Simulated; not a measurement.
# Sensitivity of the G0W0 gap of Boron (R-3m, 12 atoms a cell)

Aim: change settings of a G0W0 run on Boron (R-3m, 12 atoms a cell) and see what moves.

Calculated with an electronic-structure code; G0W0 on LDA, plane waves, PAW.

In doubt: masses and optical values from hybrid runs of this build are listed as unsure (step 4), which bears on the screening that GW takes from such a start.

### 1. Set-up

Symmetry: R-3m, No. 166, trigonal system. Conventional cell: a = 4.918 Å, b = 4.918 Å, c = 12.581 Å, α = 90.00°, β = 90.00°, γ = 120.00°. Nearest to B lie 6 B at 1.67 to 1.81 Å. Nearest to B lie 5 B at 1.79 to 1.81 Å.

The cell and positions come from the Crystallography Open Database and are kept as given unless a step says otherwise. The default PAW set here is soft_2. Its files were made with PBE.

### 2. The base run: 4×4×4 mesh, 262 empty bands, screening to 120 eV

G0W0 replaces the xc potential by the self-energy, built once from these orbitals. Only a window of levels is corrected, while the sums run over the empty bands that the input names.

File input.yaml:

```yaml
crystal:
  lattice:
    - [2.45895, 1.4196754444, 4.1935]
    - [-2.45895, 1.4196754444, 4.1935]
    - [0.0, -2.8393508888, 4.1935]
  atoms:
    - { symbol: B, position: [0.01019, 0.65361, 0.01019] }
    - { symbol: B, position: [0.01019, 0.01019, 0.65361] }
    - { symbol: B, position: [0.65361, 0.01019, 0.01019] }
    - { symbol: B, position: [0.98981, 0.34639, 0.98981] }
    - { symbol: B, position: [0.34639, 0.98981, 0.98981] }
    - { symbol: B, position: [0.98981, 0.98981, 0.34639] }
    - { symbol: B, position: [0.22118, 0.6306, 0.22118] }
    - { symbol: B, position: [0.22118, 0.22118, 0.6306] }
    - { symbol: B, position: [0.6306, 0.22118, 0.22118] }
    - { symbol: B, position: [0.77882, 0.3694, 0.77882] }
    - { symbol: B, position: [0.3694, 0.77882, 0.77882] }
    - { symbol: B, position: [0.77882, 0.77882, 0.3694] }
kpoints:
  mp_grid: { grid: [4, 4, 4] }
hamiltonian:
  xc: lda
scf:
  occupations: { method: fixed }
gw:
  n_empty_bands: 262
  ecut_chi: 120
  qp_bands: [v4, c4]
  qp_kpoints: band_edges
  screening: { model: contour_deformation }
```

Run with:

```
dft run input.yaml --threads 3 --pin off --max-ram 64512MiB --backend cuda --events-out ev --progress --plain --runs-dir out --devices 1 --max-vram 24GiB  # rebuilt from the run's record
```

Numbers of over 12 decimals in the logs are rounded to 6 here.

Output:

```text
GPUs: using 1 of 1 available (devices: 1).
Engine: dft, x86_64-unknown-linux-gnu
Pseudopotentials: kind: paw
Pseudopotential: B, paw, valence charge 3, recommended cutoff 420 eV (normal), B.paw
Functional definition: SPW92
  exchange = slater_x
  correlation = pw_c
device memory: the entry about to start is reckoned to put 0.9 GiB on a device that reports 62.9 GiB free (of which the cap on the GPU budget leaves the run 24.0 GiB)
GPU FFT provider: cuFFT
GPU libraries: cuBLAS 13.8.2, cuFFT 12.4.0, cuSOLVER 12.3.4
Crystal: 12 atoms, lattice volume = 87.835 Å³
Basis set: ecut = 420 eV, 1731 PW (Γ)
Bands: 30, of which v1, the nominal top of the filled ones, is band 18 counted from 1 (17 counted from 0)
Symmetry: 12 space group operations
Space group: R-3m (ITA 166), of the structure as read, at distance tolerance 4.4e-5 Å
k-points: 13 of 64
Non-local potential: B, projectors of the file, l = 0: 2, l = 1: 2, l = 2: 1
PAW form: soft (Blöchl's): semilocal exchange-correlation on the pseudo side does not see the compensation charge
PAW frozen core: B, regenerated for the run's functional, and the local potential with it (the file was generated under x = pbe(κ = 0.804, μ = 0.219515), c = pbe(β = 0.066725))
PAW one-centre angular grid: B, 110 points (default); XC on 64 Gauss nodes
Initial density: superposition of atomic densities (neutral atoms: chi_scale 0, normalization atom), corrected by the library's trained network
Initial wavefunctions: pseudopotential atomic-orbital guess
GPU buffer pool allocated for 46656 grid points (all kernels)
GPU transforms: local potential and band sums: pruned to the plane-wave sphere, on 36×36×36
Functional: x = slater, c = lda
SCF iter   1: F=—  HF=-1797.153366 eV  |F-HF|=—  |Δ(HF+E_count)|=         —  Δρ=7.59e-3  dr2=4.11e-2  ethr=1.77e-3  ⟨swp⟩=4.2  Hψ=1815  notcnv=0  defer=125
preconditioner: auto → none  [insulator: Δε(μ)=1.525 eV  Ē_g=12.215 eV  n_scr=14 (ndim 8)  ℏωp=23.8 eV  f_vac=0.000  ε∞_Penn≈4.8]
SCF iter   2: F=—  HF=-1797.137417 eV  |F-HF|=—  |Δ(HF+E_count)|=   1.59e-2  Δρ=3.27e-3  dr2=5.12e-3  ethr=1.14e-4  ⟨swp⟩=2.2  Hψ=723  notcnv=0  defer=127
SCF iter   3: F=—  HF=-1797.135761 eV  |F-HF|=—  |Δ(HF+E_count)|=   1.66e-3  Δρ=8.38e-4  dr2=8.42e-4  ethr=1.42e-5  ⟨swp⟩=2.0  Hψ=572  notcnv=0  defer=127
SCF iter   4: F=—  HF=-1797.135512 eV  |F-HF|=—  |Δ(HF+E_count)|=   2.49e-4  Δρ=3.17e-4  dr2=6.37e-5  ethr=2.34e-6  ⟨swp⟩=2.0  Hψ=524  notcnv=0  defer=127
SCF iter   5: F=—  HF=-1797.135498 eV  |F-HF|=—  |Δ(HF+E_count)|=   1.41e-5  Δρ=8.87e-5  dr2=7.24e-6  ethr=1.77e-7  ⟨swp⟩=2.0  Hψ=544  notcnv=0  defer=122
SCF iter   6: F=-1797.135496 eV  HF=-1797.135496 eV  |F-HF|=1.09e-8  |Δ(HF+E_count)|=   2.02e-6  Δρ=1.24e-5  dr2=6.35e-8  ethr=2.78e-10  ⟨swp⟩=9.5  Hψ=2079  notcnv=0
[...]
NSCF: frozen V_eff on 1 k-points
device memory: the entry about to start is reckoned to put 0.4 GiB on a device that reports 61.8 GiB free (of which the cap on the GPU budget leaves the run 24.0 GiB)
NSCF: frozen V_eff on 1 k-points
SCF converged after 6 iterations
Free energy (F): -1797.135496 eV
Harris-Foulkes:  -1797.135496 eV  (|F-HF|=1.09e-8)
Internal energy: -1797.135496 eV  (E = F + TS)
E sigma→0 (E₀):  -1797.135496 eV
Fermi energy:    8.727306 eV
--- Per-component energies (eV) ---
  E_band       = 84.803081
  E_kinetic    = 597.276445
  E_local      = -378.006900  (includes V_loc(G=0)·N_el)
  E_nonlocal   = 141.697945
  E_hartree    = 110.774415
  E_xc         = -386.400430
  E_vxc        = -460.099319  (∫ρ·V_xc dr)
  E_paw        = -871.048911  (= ΣΔE_a)
  E_vpaw       = -37.614765  (= ΣTr[D̂ρ^β])
  E_aug_tail   = -0.000041  (compensation charges beyond the density's cutoff)
  E_ewald      = -1011.978030
  E_core_change = 0.550011  (= ΣΔE_core)
  E_smearing   = -0.000000  (= −TS)
  E_closure    = -0.000000  (closes the sum)
  Σ components = -1797.135496   (vs F -1797.135496, Δ=0.00e0)
--- Band table (eV; the first three rows and the last of 13) ---
  k-point 0: bands = [... 14 lower, 7.3697, 7.9092, 7.9092, 8.3727, 10.1695, 13.1976, 13.1976, 13.4095, ... 8 higher]
  k-point 1: bands = [... 14 lower, 6.5174, 6.6443, 7.2164, 8.0848, 10.7135, 12.0085, 12.5919, 13.5981, ... 8 higher]
  k-point 2: bands = [... 14 lower, 6.0927, 6.8429, 7.0622, 8.1541, 10.6544, 11.9449, 12.3071, 13.5767, ... 8 higher]
  k-point 12: bands = [... 14 lower, 5.8067, 6.9004, 6.9004, 8.7273, 11.3281, 11.4827, 11.4827, 13.5849, ... 8 higher]
--- G₀W₀: contour deformation, 7 samples at zero and on the imaginary axis and 2 off it, 64 q-points, 262 empty bands' worth ---
  eigenvalues of the whole cell's RPA ε∞ on this k-mesh (on a slab, of 1 + 4πα/V) = 7.4756, 10.2660, 10.2660; static W/v taken at q = 0 is 0.107533
  gw.qp_kpoints: band_edges: 13 of 13 stored k-points solved, in 1 pass; an edge of the gap read off the rows below is read off those points alone
    ik  band        ε_KS         Σx   Σc(E_QP)       V_xc       Z   E_QP_lin       E_QP  E_QP is
     0    15      7.3697   -15.1656     1.4202   -13.4786  0.7837     7.1023     7.1029  root
     0    16      7.9092   -17.1281     2.2195   -14.5672  0.7766     7.5666     7.5678  root
     0    17      7.9092   -17.1281     2.2195   -14.5672  0.7766     7.5666     7.5678  root
     0    18      8.3727   -15.4807     0.9726   -14.4503  0.7905     8.3148     8.3148  root
     0    19     10.1695    -8.1854    -3.6572   -12.2361  0.8050    10.5640    10.5630  root
     0    20     13.1976    -7.3112    -5.6762   -13.6606  0.7611    13.8791    13.8708  root
     0    21     13.1976    -7.3112    -5.6762   -13.6606  0.7611    13.8791    13.8708  root
     0    22     13.4095    -8.2713    -5.0729   -14.0327  0.7720    14.0988    14.0980  root
[...]
12    19     11.3281    -7.9198    -4.3471   -12.8423  0.7926    11.9066    11.9036  root
    12    20     11.4827    -8.5331    -4.3250   -13.4479  0.7909    12.0758    12.0725  root
    12    21     11.4827    -8.5331    -4.3250   -13.4479  0.7909    12.0758    12.0725  root
    12    22     13.5849    -7.3755    -5.9277   -13.9338  0.7508    14.2220    14.2156  root
```

Wall time 6.3 s (1 × NVIDIA H100 80GB HBM3 (shared by 3 runs) with 3 threads of AMD EPYC 7R13 (Zen 3), shared host); peak memory 1.3 GiB; 10 s of CPU time.

Reading the cycles: dr2 is the Hartree energy of the density residual (eV), the measure of convergence; HF is the Harris–Foulkes estimate of the energy, which meets the free energy F at convergence.

This step gave:

```
bands summed                                 : 280
RPA ε∞ on this mesh (eigenvalues)            : 7.476, 10.27, 10.27
plane waves in the screening matrix          : 271
q-points in the mesh                         : 64
G0W0 gap on the mesh                         : 1.868 eV
k of the valence top                         : -0.5, -0.5, -0.5
k of the conduction bottom                   : 0, 0, 0
starting gap on the mesh                     : 1.442 eV
Z at the valence top                         : 0.7924
Z at the conduction bottom                   : 0.8050
least direct G0W0 gap on the computed points : 2.248 eV
```

The gap on the mesh goes from 1.44 eV to 1.87 eV, a correction of +0.43 eV. Between the two edge states, bare exchange in place of the xc potential would open the gap by 4.86 eV, and correlation takes back 4.43 eV.

### 3. Variant: wavefunction cutoff

Edit input.yaml of step 2 so:

```diff
@@ -25,4 +25,4 @@
 gw:
-  n_empty_bands: 262
-  ecut_chi: 120
+  n_empty_bands: 199
+  ecut_chi: 100
   qp_bands: [v4, c4]
@@ -30 +30,3 @@
   screening: { model: contour_deformation }
+basis:
+  ecutwfc: 350
```

Output:

```text
Warning: basis.ecutwfc = 350 eV is below the records' recommended 420 eV, and the density's cutoff is lower with it unless basis.ecutrho_ratio is high enough to keep the records' density cutoff: compare with a run at a higher cutoff
GPUs: using 1 of 1 available (devices: 1).
[...]
GPU FFT provider: cuFFT
GPU libraries: cuBLAS 13.8.2, cuFFT 12.4.0, cuSOLVER 12.3.4
Crystal: 12 atoms, lattice volume = 87.835 Å³
Basis set: ecut = 350 eV, 1291 PW (Γ)
Bands: 30, of which v1, the nominal top of the filled ones, is band 18 counted from 1 (17 counted from 0)
[... 1 set-up line as in the run before ...]
[...]
k-points: 13 of 64
[...]
GPU buffer pool allocated for 32768 grid points (all kernels)
[...]
SCF iter   1: F=—  HF=-1796.963283 eV  |F-HF|=—  |Δ(HF+E_count)|=         —  Δρ=7.66e-3  dr2=3.93e-2  ethr=1.77e-3  ⟨swp⟩=5.0  Hψ=1723  notcnv=0  defer=125
[...]
SCF iter   6: F=-1796.947128 eV  HF=-1796.947128 eV  |F-HF|=1.36e-8  |Δ(HF+E_count)|=   9.54e-7  Δρ=1.35e-5  dr2=7.26e-8  ethr=2.78e-10  ⟨swp⟩=9.2  Hψ=2068  notcnv=0
SCF 1 converged in 6 iterations: F = -1796.947128 eV  dr2 = 7.26e-8
[...]
NSCF: frozen V_eff on 13 k-points, pencils in batches of 32, up to order 120
[...]
NSCF: frozen V_eff on 13 k-points
G₀W₀ screening: q 1/13
[... further progress lines ...]
[...]
SCF converged after 6 iterations
Free energy (F): -1796.947128 eV
[...]
Internal energy: -1796.947128 eV  (E = F + TS)
E sigma→0 (E₀):  -1796.947128 eV
Fermi energy:    8.734058 eV
[...]
--- Band table (eV; the first three rows and the last of 13) ---
  k-point 0: bands = [... 14 lower, 7.3747, 7.9148, 7.9148, 8.3832, 10.1726, 13.2026, 13.2026, 13.4135, ... 8 higher]
  k-point 1: bands = [... 14 lower, 6.5206, 6.6494, 7.2206, 8.0898, 10.7161, 12.0109, 12.5959, 13.6010, ... 8 higher]
  k-point 2: bands = [... 14 lower, 6.0966, 6.8486, 7.0691, 8.1591, 10.6571, 11.9470, 12.3114, 13.5790, ... 8 higher]
  k-point 12: bands = [... 14 lower, 5.8089, 6.9047, 6.9047, 8.7341, 11.3319, 11.4848, 11.4848, 13.5873, ... 8 higher]
[...]
bands read: the sum over 217 bands ends inside a degenerate multiplet in 1 slot, whose members it reads at an even weight; the widest, k=7: bands 217 to 218 (counted from 1) at 1/2 each
[...]
0    15      7.3747   -15.1618     1.5163   -13.4736  0.7845     7.2025     7.2028  root
     0    16      7.9148   -17.1242     2.3314   -14.5620  0.7775     7.6835     7.6841  root
     0    17      7.9148   -17.1242     2.3314   -14.5620  0.7775     7.6835     7.6841  root
     0    18      8.3832   -15.4741     1.0875   -14.4397  0.7915     8.4362     8.4362  root
     0    19     10.1726    -8.1834    -3.5768   -12.2326  0.8056    10.6463    10.6449  root
     0    20     13.2026    -7.3096    -5.5878   -13.6555  0.7616    13.9704    13.9607  root
     0    21     13.2026    -7.3096    -5.5878   -13.6555  0.7616    13.9704    13.9607  root
     0    22     13.4135    -8.2692    -4.9669   -14.0282  0.7720    14.2027    14.2056  root
[...]
12    19     11.3319    -7.9175    -4.2636   -12.8383  0.7933    11.9930    11.9890  root
    12    20     11.4848    -8.5321    -4.2337   -13.4456  0.7915    12.1691    12.1647  root
    12    21     11.4848    -8.5321    -4.2337   -13.4456  0.7915    12.1691    12.1647  root
    12    22     13.5873    -7.3750    -5.8348   -13.9308  0.7515    14.3145    14.3084  root
```

The job ended after 6.5 s (1 × NVIDIA H100 80GB HBM3 (shared by 3 runs) with 3 threads; peak memory 1.2 GiB; 10 s of CPU time).

The G0W0 gap on the mesh is 1.827 eV.

Against the base:

```tsv
setting	base	variant
empty bands	262	199
screening cutoff (eV)	120	100
typed cutoff	-	350
```

```tsv
quantity	variant	base
starting gap on the mesh	1.438	1.442
G0W0 gap on the mesh	1.827	1.868
least direct G0W0 gap on the computed points	2.209	2.248
Z at the valence top	0.793	0.792
Z at the conduction bottom	0.806	0.805
```

### 4. Variant: starting point

This step: G0W0 on r2SCANh, plane waves, PAW.

Edit input.yaml of step 3 so:

```diff
@@ -21,3 +21,3 @@
 hamiltonian:
-  xc: lda
+  xc: r2scanh
 scf:
@@ -30,3 +30 @@
   screening: { model: contour_deformation }
-basis:
-  ecutwfc: 350
```

Output:

```text
GPUs: using 1 of 1 available (devices: 1).
[...]
davidson cushion auto → on  (no smearing: the cushion is to keep the highest requested band from converging to the state above it; pin scf.eigensolver.cushion to override)
[...]
GPU FFT provider: cuFFT
GPU libraries: cuBLAS 13.8.2, cuFFT 12.4.0, cuSOLVER 12.3.4
Crystal: 12 atoms, lattice volume = 87.835 Å³
Basis set: ecut = 500 eV, 2193 PW (Γ), exchange–correlation on 160×160×160 points (64 copies of the dense FFT grid, shifted against one another)
Bands: 30, of which v1, the nominal top of the filled ones, is band 18 counted from 1 (17 counted from 0)
[... 1 set-up line as in the run before ...]
[...]
k-points: 13 of 64
[...]
GPU buffer pool allocated for 64000 grid points (all kernels)
[...]
SCF iter   1: F=—  HF=-1878.309249 eV  |F-HF|=—  |Δ(HF+E_count)|=         —  Δρ=8.47e-3  dr2=4.98e-2  dr2_τ=1.62e0  ethr=1.77e-3  ⟨swp⟩=7.7  Hψ=2028  notcnv=0
[...]
SCF iter   4: F=-1878.617986 eV  HF=-1878.618031 eV  |F-HF|=4.46e-5  |Δ(HF+E_count)|=   6.20e-4  Δρ=2.55e-4  dr2=8.55e-5  dr2_τ=6.24e-6  ethr=2.23e-7  ⟨swp⟩=3.3  Hψ=2033  notcnv=0  defer=1
SCF 1 stopped early in 4 iterations: F = -1878.617986 eV  dr2 = 8.55e-5
[...]
GPU FFT provider: cuFFT
GPU libraries: cuBLAS 13.8.2, cuFFT 12.4.0, cuSOLVER 12.3.4
[...]
GPU buffer pool allocated for 64000 grid points (all kernels)
[...]
Frozen-core exchange: fock
[...]
Internal energy: -1878.488643 eV  (E = F + TS)
E sigma→0 (E₀):  -1878.488643 eV
Fermi energy:    8.763541 eV
[...]
--- Band table (eV; the first three rows and the last of 13) ---
  k-point 0: bands = [... 14 lower, 7.2304, 7.6402, 7.6402, 8.3609, 10.7871, 14.1852, 14.1852, 14.3421, ... 5 higher]
  k-point 1: bands = [... 14 lower, 6.0837, 6.3822, 6.9796, 7.8603, 11.3847, 12.7918, 13.4705, 14.5735, ... 5 higher]
  k-point 2: bands = [... 14 lower, 5.8449, 6.5420, 6.8949, 7.8963, 11.3119, 12.6455, 13.1729, 14.3809, ... 5 higher]
  k-point 12: bands = [... 14 lower, 5.5186, 6.7326, 6.7326, 8.7635, 12.0235, 12.1826, 12.1826, 14.5931, ... 5 higher]
  guard bands above this table: 3 of the run's 30 bands. The solve was not asked for them (output.publish_guard_bands: true or output.eigenvalues: true publishes all)
[...]
0    15      7.2304   -15.3057     1.5557   -13.6557  0.8076     7.1361     7.1361  root
     0    16      7.6402   -17.1538     2.2612   -14.8419  0.8014     7.5893     7.5894  root
     0    17      7.6402   -17.1538     2.2612   -14.8419  0.8014     7.5893     7.5894  root
     0    18      8.3609   -15.4911     1.1418   -14.3917  0.8131     8.4032     8.4033  root
     0    19     10.7871    -8.0082    -3.4295   -11.4801  0.8257    10.8295    10.8295  root
     0    20     14.1852    -7.2170    -5.2020   -12.5403  0.7878    14.3067    14.3064  root
     0    21     14.1852    -7.2170    -5.2020   -12.5403  0.7878    14.3067    14.3064  root
     0    22     14.3421    -8.2171    -4.6144   -12.9926  0.7955    14.5036    14.5032  root
[...]
12    19     12.0235    -7.8524    -3.9975   -12.0301  0.8150    12.2039    12.2037  root
    12    20     12.1826    -8.4555    -3.9726   -12.6449  0.8139    12.3997    12.3993  root
    12    21     12.1826    -8.4555    -3.9726   -12.6449  0.8139    12.3997    12.3993  root
    12    22     14.5931    -7.3035    -5.4122   -12.7923  0.7792    14.6699    14.6698  root
[key lines of the parts left out:]
Free energy (F): -1878.488643 eV
```

Wall time 22 s (1 × NVIDIA H100 80GB HBM3 (shared by 3 runs) with 3 threads); peak memory 1.7 GiB; 38 s of CPU time.

The G0W0 gap on the mesh is 2.033 eV.

Against the base:

```tsv
setting	base	variant
start	LDA	r2SCANh
empty bands	262	199
screening cutoff (eV)	120	100
```

```tsv
quantity	variant	base
starting gap on the mesh	1.996	1.442
G0W0 gap on the mesh	2.033	1.868
least direct G0W0 gap on the computed points	2.426	2.248
Z at the valence top	0.815	0.792
Z at the conduction bottom	0.826	0.805
```

### 5. Results

```json
{"base": "1.87 eV, 6.3 s", "wavefunction cutoff": "1.83 eV, 6.5 s", "starting point": "2.03 eV, 22 s"}
```

What this shows: Wavefunction cutoff: the gap moves by −0.04 eV (the plane-wave cutoff goes from 420 to 350 eV). The variant differs from the base in empty bands, screening cutoff and typed cutoff together, so the change can't be laid to one of them. Starting point: the gap moves by +0.17 eV and the time by a factor of 3.5 (the plane-wave cutoff goes from 420 to 500 eV). The variant differs from the base in start, empty bands and screening cutoff together, so the change can't be laid to one of them. All runs here use a coarse mesh and modest cutoffs; they test settings and are not final values.

[Paths, hosts, dates, memory and timing lines, banners, echoed tables and standing remarks are left out of the program output.]

[Logs are printed without paths, hosts, clocks, repeated set-up lines and the standing remarks that a program may print on its own settings, such as how far it seeks lower states.]

[Runs of the session that timed out or met a known fault of the program may be left out.]

[Cells called generated may have been cut or substituted from an entry of the Crystallography Open Database or the Materials Project.]

[Hosts, paths, dates, database ids (printed as entryN), source tags and the programs' standing remarks are cut or masked in the printed files.]
